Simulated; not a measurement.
**Glassy 96GeO2-4CaO (mol %) (71 atoms): geometry optimisation**

The cell holds 71 atoms: 23 Ge, 1 Ca and 47 O. Its edges and angles: a = 10.460 Å, b = 10.460 Å, c = 10.460 Å, α = 90.0°, β = 90.0°, γ = 90.0°. 71 atoms (23 Ge, 1 Ca, 47 O) placed at random at 3.67 g/cm^3, melted at 4000 K for 10 ps at fixed volume with the Morse and Coulomb pair potential with partial charges (Pedone, Malavasi, Menziani, Cormack and Segre, J. Phys. Chem. B 110, 11780 (2006)). Quenched from 2500 K to 300 K at 500 K/ps and fixed volume, held 10 ps at zero pressure.; then relaxed.

* method: Kohn-Sham DFT, PBE, PAW (set soft_2), plane waves
* program: unnamed code
* settings of one run: cutoff 420 eV, 1×1×1 k-mesh, Gaussian occupations, smearing width 0.025 eV, threads 4, repeats 1×1×1
* cost: 3 runs, 2.3 min in all on 4 threads of Arm Neoverse V2, shared host (the runs of this entry)
* notes: One k-point samples the zone, so gaps and level spacings can miss the band edges. The program’s warnings: xc potential rough in thin density. The highest filled and lowest empty levels differ by 1.91 eV (at Γ alone); a semilocal functional tends to put such gaps too low. In a disordered cell it changes from sample to sample, and tail or defect levels can set it.
* energy change in the relaxation: -134.7 meV/atom
* r.m.s. displacement: 0.347 Å
* largest displacement: 0.734 Å
* free energy per atom: -1792.4644 eV/atom
* pressure: -2.229 GPa
* r.m.s. force component: 0.00508 eV/Å
* spacing of highest filled and lowest empty level: 1.911 eV
* wall time of the 3 DFT runs: 2.3 min

Relaxation lowers the energy by 135 meV/atom and moves atoms by 0.35 Å r.m.s.; the r.m.s. force component goes from 1.3 to 0.0051 eV/Å, the pressure goes from 5.5 to -2.2 GPa, and the gap from 1.61 to 1.91 eV. From the first step to the last the energy fell by 9.565 eV, and the largest move was 0.73 Å (O65).

[Hosts, paths, dates, database ids (printed as entryN), source tags and the programs' standing remarks are cut or masked in the printed files.]
